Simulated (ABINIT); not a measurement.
## GaP (F-43m): G0W0 in ABINIT against the plane-wave cutoff

How does the gap of GaP (F-43m) converge in the plane-wave cutoff?

Method: PBE and many-body steps on it, plane waves, in ABINIT 10.8.3.

## (1) The structure

The structure is cubic, space group F-43m (No. 216). The conventional cell has a = 5.450 Å, b = 5.450 Å, c = 5.450 Å, α = 90.00°, β = 90.00°, γ = 90.00°. Nearest to Ga lie 4 P at 2.36 Å. P has 4 Ga at 2.36 Å nearest. Farther neighbours are not listed.

Coordinates:

```cif
data_structure
_symmetry_space_group_name_H-M 'P 1'
_symmetry_Int_Tables_number 1
_cell_length_a 3.8541
_cell_length_b 3.8541
_cell_length_c 3.8541
_cell_angle_alpha 60.000
_cell_angle_beta 60.000
_cell_angle_gamma 60.000
_cell_volume 40.48
loop_
_atom_site_label
_atom_site_type_symbol
_atom_site_fract_x
_atom_site_fract_y
_atom_site_fract_z
_atom_site_occupancy
Ga1 Ga 0.00000 0.00000 0.00000 1
P2 P 0.25000 0.25000 0.25000 1
```

The cell and positions come from the Crystallography Open Database and are kept as given unless a step says otherwise.

## (2) Empty states on the mesh, 4×4×4 mesh, 276 bands

This step: ABINIT 10.8.3; DFT, PBE, plane waves, norm-conserving pseudopotentials.

The sums over transitions need many empty states on a uniform mesh; this step solves for them.

File run.abi:

```
acell 3*1.0 Angstrom
rprim 
  0.000000000000 2.725250000000 2.725250000000
  2.725250000000 0.000000000000 2.725250000000
  2.725250000000 2.725250000000 0.000000000000
ntypat 2
znucl 31 15
natom 2
typat 1 2
xred 
  0.000000000000 0.000000000000 0.000000000000
  0.250000000000 0.250000000000 0.250000000000
pp_dirpath "pseudos"
pseudos "Ga.upf, P.upf"
ecut 36
ngkpt 4 4 4
nshiftk 1
shiftk 0 0 0
kptopt 1
chksymbreak 0
irdden 1
istwfk *1
nband 276
prtvol 0
optdriver 6
gwr_task "HDIAGO"
paral_kgb 0
occopt 1
indata_prefix "in"
outdata_prefix "out"
tmpdata_prefix "tmp"
```

Command:

```
$ OMP_NUM_THREADS=1 mpirun -n 8 abinit run.abi > log
```

Numbers of over 12 decimals in the logs are rounded to 6 here.

The program printed:

```text
.Version 10.8.3 of ABINIT. v10.8.2 released Aug 2026.

 Symmetries : space group F-4 3 m (#216); Bravais cF (face-center cubic)
[... echo of the input left out ...]
== DATASET  1 ==================================================================
-   mpi_nproc: 8, omp_nthreads: 1 (-1 if OMP is not activated)

--- !DatasetInfo
iteration_state: {dtset: 1, }
dimensions: {natom: 2, nkpt: 8, mband: 276, nsppol: 1, nspinor: 1, nspden: 1, mpw: 2832, }
cutoff_energies: {ecut:  36.0, pawecutdg:  -1.0, }
[...]
Indirect band gap semiconductor
 Fundamental gap:     1.653 (eV)
   VBM:     4.357 (eV) at k: [ 0.0000E+00,  0.0000E+00,  0.0000E+00]
   CBM:     6.010 (eV) at k: [ 5.0000E-01,  5.0000E-01,  0.0000E+00]
 Direct gap:         1.817 (eV) at k: [ 0.0000E+00,  0.0000E+00,  0.0000E+00]

== END DATASET(S) ==============================================================
================================================================================

 -outvars: echo values of variables after computation  --------
           etotal      0.0000000000E+00
            nband         276
             nkpt           8
          spgroup         216
 [... the other variables as echoed above ...]

 Calculation completed.
```

Elapsed: 15 s, on 8 MPI ranks of Intel Xeon Platinum 8488C (Sapphire Rapids), shared host; peak memory 4 GiB; 2 min of CPU time.

This step gave:

| Property | Result |
| --- | --- |
| gap | 1.653 eV |
| k of the valence top | 0, 0, 0 |
| k of the conduction bottom | 0.5, 0.5, 0 |
| least direct gap | 1.817 eV |
| k points computed | 8 |
| lowest point of the top converged band, above the valence top | 185.4706 eV |

On this mesh the gap is 1.653 eV.

The density comes from a self-consistent run that is not shown.

## (3) Empty states on the mesh, 4×4×4 mesh, 82 bands

Changes to run.abi since step 2:

```diff
@@ -14,3 +14,3 @@
 pseudos "Ga.upf, P.upf"
-ecut 36
+ecut 22
 ngkpt 4 4 4
@@ -22,3 +22,3 @@
 istwfk *1
-nband 276
+nband 82
 prtvol 0
```

The program printed:

```text
[banner, memory and clock lines left out]
.Version 10.8.3 of ABINIT. v10.8.2 released Aug 2026.

 Symmetries : space group F-4 3 m (#216); Bravais cF (face-center cubic)
[... echo of the input left out ...]
== DATASET  1 ==================================================================
-   mpi_nproc: 8, omp_nthreads: 1 (-1 if OMP is not activated)

--- !DatasetInfo
iteration_state: {dtset: 1, }
dimensions: {natom: 2, nkpt: 8, mband: 82, nsppol: 1, nspinor: 1, nspden: 1, mpw: 1363, }
cutoff_energies: {ecut:  22.0, pawecutdg:  -1.0, }
[...]
Integrated=    1.8000E+01

 === KS gaps after direct diagonalization ===
 Indirect band gap semiconductor
 Fundamental gap:     1.581 (eV)
   VBM:     4.409 (eV) at k: [ 0.0000E+00,  0.0000E+00,  0.0000E+00]
   CBM:     5.990 (eV) at k: [ 5.0000E-01,  0.0000E+00,  0.0000E+00]
 Direct gap:         1.684 (eV) at k: [ 0.0000E+00,  0.0000E+00,  0.0000E+00]

== END DATASET(S) ==============================================================

 -outvars: echo values of variables after computation  --------
           etotal      0.0000000000E+00
            nband          82
             nkpt           8
          spgroup         216
 [... the other variables as echoed above ...]

 Calculation completed.
```

Run time: 3.4 s. Hardware: 8 MPI ranks; peak memory 1.3 GiB.

This step gave:

```yaml
gap: 1.581 eV
k_of_the_valence_top: 0, 0, 0
k_of_the_conduction_bottom: 0.5, 0, 0
least_direct_gap: 1.684 eV
k_points_computed: 8
lowest_point_of_the_top_converged_band_above_the_valence_top: 68.1708 eV
```

On this mesh the gap is 1.581 eV.

## (4) Empty states on the mesh, 4×4×4 mesh, 82 bands

Changes to run.abi since step 3:

```diff
@@ -14,3 +14,3 @@
 pseudos "Ga.upf, P.upf"
-ecut 22
+ecut 29
 ngkpt 4 4 4
```

The program printed:

```text
[banner, memory and clock lines left out]
.Version 10.8.3 of ABINIT. v10.8.2 released Aug 2026.

 Symmetries : space group F-4 3 m (#216); Bravais cF (face-center cubic)
[... echo of the input left out ...]
== DATASET  1 ==================================================================
-   mpi_nproc: 8, omp_nthreads: 1 (-1 if OMP is not activated)

--- !DatasetInfo
iteration_state: {dtset: 1, }
dimensions: {natom: 2, nkpt: 8, mband: 82, nsppol: 1, nspinor: 1, nspden: 1, mpw: 2085, }
cutoff_energies: {ecut:  29.0, pawecutdg:  -1.0, }
[...]
Integrated=    1.8000E+01

 === KS gaps after direct diagonalization ===
 Indirect band gap semiconductor
 Fundamental gap:     1.658 (eV)
   VBM:     4.359 (eV) at k: [ 0.0000E+00,  0.0000E+00,  0.0000E+00]
   CBM:     6.016 (eV) at k: [ 5.0000E-01,  5.0000E-01,  0.0000E+00]
 Direct gap:         1.812 (eV) at k: [ 0.0000E+00,  0.0000E+00,  0.0000E+00]

== END DATASET(S) ==============================================================

 -outvars: echo values of variables after computation  --------
           etotal      0.0000000000E+00
            nband          82
             nkpt           8
          spgroup         216
 [... the other variables as echoed above ...]

 Calculation completed.
```

It took 7.2 s on 8 MPI ranks; peak memory 2.3 GiB; 56 s of CPU time.

This step gave:

- gap: 1.658 eV
- k of the valence top: 0, 0, 0
- k of the conduction bottom: 0.5, 0.5, 0
- least direct gap: 1.812 eV
- k points computed: 8
- lowest point of the top converged band, above the valence top: 68.1399 eV

On this mesh the gap is 1.658 eV.

## (5) Empty states on the mesh, 4×4×4 mesh, 80 bands

Changes to run.abi since step 4:

```diff
@@ -14,3 +14,3 @@
 pseudos "Ga.upf, P.upf"
-ecut 29
+ecut 45
 ngkpt 4 4 4
@@ -20,10 +20,10 @@
 chksymbreak 0
+iscf -2
 irdden 1
 istwfk *1
-nband 82
+nband 80
+nbdbuf 6
+tolwfr 1e-09
+nstep 60
 prtvol 0
-optdriver 6
-gwr_task "HDIAGO"
-paral_kgb 0
-occopt 1
 indata_prefix "in"
```

The program printed:

```text
.Version 10.8.3 of ABINIT. v10.8.2 released Aug 2026.

 Symmetries : space group F-4 3 m (#216); Bravais cF (face-center cubic)
[... echo of the input left out ...]
== DATASET  1 ==================================================================
-   mpi_nproc: 8, omp_nthreads: 1 (-1 if OMP is not activated)

--- !DatasetInfo
iteration_state: {dtset: 1, }
dimensions: {natom: 2, nkpt: 8, mband: 80, nsppol: 1, nspinor: 1, nspden: 1, mpw: 3972, }
cutoff_energies: {ecut:  45.0, pawecutdg:  -1.0, }
[...]
2.56577    2.56577    2.65915    2.65915    2.65915    2.76759    2.76759    2.76759
   2.83531    2.98739    2.98739    2.99389    2.99389    2.99389    3.19094    3.19390
 prteigrs : prtvol=0 or 1, do not print more k-points.

== END DATASET(S) ==============================================================
================================================================================

 -outvars: echo values of variables after computation  --------
            nband          80
             nkpt           8
          spgroup         216
 [... the other variables as echoed above ...]

 Calculation completed.
```

The job ended after 10 s (8 MPI ranks; peak memory 0.62 GiB).

Numbers from this step:

* gap: 1.653 eV
* k of the valence top: 0, 0, 0
* k of the conduction bottom: 0.5, 0.5, 0
* least direct gap: 1.817 eV
* k points computed: 8
* lowest point of the top converged band, above the valence top: 68.1316 eV

On this mesh the gap is 1.653 eV.

## (6) Screening, 4×4×4 mesh, 74 bands, screening to 163.3 eV

The RPA dielectric matrix is built and inverted for each q.

This step: RPA screening on PBE, plane waves, norm-conserving pseudopotentials.

Changes to run.abi since step 5:

```diff
@@ -14,3 +14,3 @@
 pseudos "Ga.upf, P.upf"
-ecut 45
+ecut 22
 ngkpt 4 4 4
@@ -20,10 +20,11 @@
 chksymbreak 0
-iscf -2
-irdden 1
 istwfk *1
-nband 80
-nbdbuf 6
-tolwfr 1e-09
-nstep 60
-prtvol 0
+occopt 1
+irdwfk 1
+optdriver 3
+nband 74
+ecuteps 6
+inclvkb 2
+awtr 1
+symchi 1
 indata_prefix "in"
```

The program printed:

```text
.Version 10.8.3 of ABINIT. v10.8.2 released Aug 2026.

 Symmetries : space group F-4 3 m (#216); Bravais cF (face-center cubic)
[... echo of the input left out ...]
== DATASET  1 ==================================================================
-   mpi_nproc: 8, omp_nthreads: 1 (-1 if OMP is not activated)

--- !DatasetInfo
iteration_state: {dtset: 1, }
dimensions: {natom: 2, nkpt: 8, mband: 74, nsppol: 1, nspinor: 1, nspden: 1, mpw: 1363, }
cutoff_energies: {ecut:  22.0, pawecutdg:  -1.0, }
electrons: {nelect:   1.80000000E+01, charge:   0.00000000E+00, occopt:   1.00000000E+00, tsmear:   1.00000000E-02, }

 SCREENING: Calculation of the susceptibility and dielectric matrices

 Based on a program developped by R.W. Godby, V. Olevano, G. Onida, and L. Reining.
 Incorporated in ABINIT by V. Olevano, G.-M. Rignanese, and M. Torrent.
.Using double precision arithmetic ; gwpc =  8

[... cell and pseudopotentials left out ...]
--------------------------------------------------------------------------------

 ==== K-mesh for the wavefunctions ====
 Number of points in the irreducible wedge :     8
[... list of points left out ...]
 Together with 24 symmetry operations and time-reversal symmetry
 yields    64 points in the full Brillouin Zone.

 ==== Q-mesh for the screening function ====
 Number of points in the irreducible wedge :     8
[... list of points left out ...]
 Together with 24 symmetry operations and time-reversal symmetry
 yields    64 points in the full Brillouin Zone.

 setmesh: FFT mesh size selected  =    24x   24x   24
          total number of points  =        13824

 vcoul_init : cutoff-mode = AUXILIARY_FUNCTION
 q-points for optical limit:   1
     1)      0.000010    0.000020    0.000030

- screening: taking advantage of time-reversal symmetry
- Maximum band index for partially occupied states nbvw = 9
- Remaining bands to be divided among processors   nbcw = 65
- Number of bands treated by each node ~8

 Number of electrons calculated from density =   18.0000; Expected =   18.0000
 average of density, n =  0.065891
 r_s =    1.5359
 omega_plasma =   24.7610 [eV]

 calculating chi0 at frequencies [eV] :
  1    0.000000E+00    0.000000E+00
  2    0.000000E+00    2.476105E+01

--------------------------------------------------------------------------------
  q-point number  1        q = ( 0.000000, 0.000000, 0.000000) [r.l.u.]
--------------------------------------------------------------------------------
[... chi0 elements left out ...]
 For q-point:  0.000010 0.000020 0.000030
  dielectric constant =  19.4388
  dielectric constant without local fields =  21.0487

  Average fulfillment of the sum rule on Im[epsilon] for q-point    1 :     57.08  [%]
[... wings left out ...]
  q-point number  2        q = ( 0.250000, 0.000000, 0.000000) [r.l.u.]
--------------------------------------------------------------------------------
[... chi0 elements left out ...]
  Average fulfillment of the sum rule on Im[epsilon] for q-point    2 :     70.77  [%]

 [... 6 further q-points ...]
```

The job ended after 6.3 s (8 MPI ranks; peak memory 0.83 GiB).

This step gave:

```yaml
eps_infinity_with_local_fields_on_this_mesh_along_the_program_s_q_direction: 19.44
the_same_without_local_fields: 21.05
plasma_frequency: 24.76 eV
plane_waves_in_the_screening_matrix: 181
```

Local fields lower ε∞ by 8 %. On a Γ-centred mesh this coarse the value itself is usually too large, while a short band sum pulls it down.

## (7) 22 Ha

This step: G0W0 on PBE, plane waves, norm-conserving pseudopotentials.

Changes to run.abi since step 6:

```diff
@@ -23,8 +23,17 @@
 irdwfk 1
-optdriver 3
+optdriver 4
 nband 74
+gwcalctyp 0
+ecutsigx 22
+symsigma 1
+nkptgw 2
+kptgw 
+  0.0000000000 0.0000000000 0.0000000000
+  0.5000000000 0.0000000000 0.0000000000
+bdgw 
+  7 13
+  8 12
 ecuteps 6
-inclvkb 2
-awtr 1
-symchi 1
+irdscr 1
+ppmodel 1
 indata_prefix "in"
```

The program printed:

```text
.Version 10.8.3 of ABINIT. v10.8.2 released Aug 2026.

 Symmetries : space group F-4 3 m (#216); Bravais cF (face-center cubic)
[... echo of the input left out ...]
== DATASET  1 ==================================================================
-   mpi_nproc: 8, omp_nthreads: 1 (-1 if OMP is not activated)

--- !DatasetInfo
iteration_state: {dtset: 1, }
dimensions: {natom: 2, nkpt: 8, mband: 74, nsppol: 1, nspinor: 1, nspden: 1, mpw: 1363, }
cutoff_energies: {ecut:  22.0, pawecutdg:  -1.0, }
electrons: {nelect:   1.80000000E+01, charge:   0.00000000E+00, occopt:   1.00000000E+00, tsmear:   1.00000000E-02, }

 SIGMA: Calculation of the GW corrections

 Based on a program developped by R.W. Godby, V. Olevano, G. Onida, and L. Reining.
 Incorporated in ABINIT by V. Olevano, G.-M. Rignanese, and M. Torrent.
.Using double precision arithmetic ; gwpc =  8

[... cell and pseudopotentials left out ...]
--------------------------------------------------------------------------------

 ==== K-mesh for the wavefunctions ====
 Number of points in the irreducible wedge :     8
[... list of points left out ...]
 Together with 24 symmetry operations and time-reversal symmetry
 yields    64 points in the full Brillouin Zone.

 ==== Q-mesh for screening function ====
 Number of points in the irreducible wedge :     8
[... list of points left out ...]
 Together with 24 symmetry operations and time-reversal symmetry
 yields    64 points in the full Brillouin Zone.

 vcoul_init : cutoff-mode = AUXILIARY_FUNCTION
 q-points for optical limit:   1
     1)      0.000010    0.000020    0.000030
 setmesh: FFT mesh size selected  =    32x   32x   32
          total number of points  =        32768

 Number of electrons calculated from density =   18.0000; Expected =   18.0000
 average of density, n =  0.065891
 r_s =    1.5359
 omega_plasma =   24.7610 [eV]

 === KS Band Gaps ===
  >>>> For spin  1
   Minimum direct gap =   1.6835 [eV], located at k-point      :   0.0000  0.0000  0.0000
   Fundamental gap    =   1.5815 [eV], Top of valence bands at :   0.0000  0.0000  0.0000
                                       Bottom of conduction at :   0.5000  0.0000  0.0000
 SIGMA fundamental parameters:
 PLASMON POLE MODEL  1
 number of plane-waves for SigmaX                 1363
 number of plane-waves for SigmaC and W            181
 number of plane-waves for wavefunctions          1363
 number of bands                                    74
 number of independent spin polarizations            1
 number of spinorial components                      1
 number of k-points in IBZ                           8
 number of q-points in IBZ                           8
 number of symmetry operations                      24
 number of k-points in BZ                           64
 number of q-points in BZ                           64
 number of frequencies for dSigma/dE                 9
 frequency step for dSigma/dE [eV]                0.25
 number of omega for Sigma on real axis              0
 max omega for Sigma on real axis  [eV]           0.00
 zcut for avoiding poles [eV]                     0.10

 EPSILON^-1 parameters (SCR file):
 dimension of the eps^-1 matrix on file            181
 dimension of the eps^-1 matrix used               181
 number of plane-waves for wavefunctions          1363
 number of bands                                    74
 number of q-points in IBZ                           8
 number of frequencies                               2
 number of real frequencies                          1
 number of imag frequencies                          1

 matrix elements of self-energy operator (all in [eV])

 Perturbative Calculation

--- !SelfEnergy_ee
iteration_state: {dtset: 1, }
kpoint     : [   0.000,    0.000,    0.000, ]
spin       : 1
KS_gap     :    1.684
QP_gap     :    2.195
Delta_QP_KS:    0.512
data: !SigmaeeData |
     Band     E0 <VxcDFT>   SigX SigC(E0)      Z dSigC/dE  Sig(E)    E-E0       E
        7   4.409 -12.772 -14.555   1.312   0.781  -0.280 -13.140  -0.367   4.041
        8   4.409 -12.772 -14.555   1.312   0.781  -0.280 -13.140  -0.367   4.041
        9   4.409 -12.772 -14.555   1.312   0.781  -0.280 -13.140  -0.367   4.041
       10   6.092 -12.524  -8.166  -4.174   0.786  -0.272 -12.379   0.144   6.236
       11   8.235 -10.953  -6.899  -4.013   0.793  -0.261 -10.920   0.033   8.267
       12   8.235 -10.953  -6.899  -4.013   0.793  -0.261 -10.920   0.033   8.267
[...]
--- !SelfEnergy_ee
iteration_state: {dtset: 1, }
kpoint     : [   0.500,    0.000,    0.000, ]
spin       : 1
KS_gap     :    2.715
QP_gap     :    3.418
Delta_QP_KS:    0.703
data: !SigmaeeData |
     Band     E0 <VxcDFT>   SigX SigC(E0)      Z dSigC/dE  Sig(E)    E-E0       E
[...]
10   5.990 -11.558  -7.476  -3.904   0.794  -0.260 -11.417   0.141   6.131
       11   9.129 -10.580  -5.945  -4.356   0.790  -0.265 -10.359   0.220   9.349
       12   9.129 -10.580  -5.945  -4.356   0.790  -0.265 -10.359   0.220   9.349

== END DATASET(S) ==============================================================
================================================================================

 -outvars: echo values of variables after computation  --------
           etotal      0.0000000000E+00
            nband          74
             nkpt           8
          spgroup         216
 [... the other variables as echoed above ...]

 Calculation completed.
```

It took 3.8 s on 8 MPI ranks; peak memory 0.85 GiB; 29 s of CPU time.

This step gave:

- G0W0 gap on the points computed: 2.09 eV
- starting gap on the mesh: 1.581 eV
- k of the valence top: 0, 0, 0
- k of the conduction bottom: 0.5, 0, 0
- Z at the valence top: 0.781
- Z at the conduction bottom: 0.794
- least direct G0W0 gap on the computed points: 2.195 eV

(Part 1 of 2 ends here.)

[Paths, hosts, dates, memory and timing lines, banners, echoed tables and standing remarks are left out of the program output.]

[Logs are printed without paths, hosts, clocks, repeated set-up lines and the standing remarks that a program may print on its own settings, such as how far it seeks lower states.]

[Runs of the session that timed out or met a known fault of the program may be left out.]

[Hosts, paths, dates, database ids (printed as entryN), source tags and the programs' standing remarks are cut or masked in the printed files.]

[G0W0 gaps are taken among the corrected bands and points alone; a level outside them can change the order at an edge.]

[Where the unnamed code stands beside ABINIT at settings called matched, ABINIT's density can come from a denser mesh and the files from another edition; pairs whose starting gaps differed by over 0.03 eV were left out, so agreement reads better than it is.]
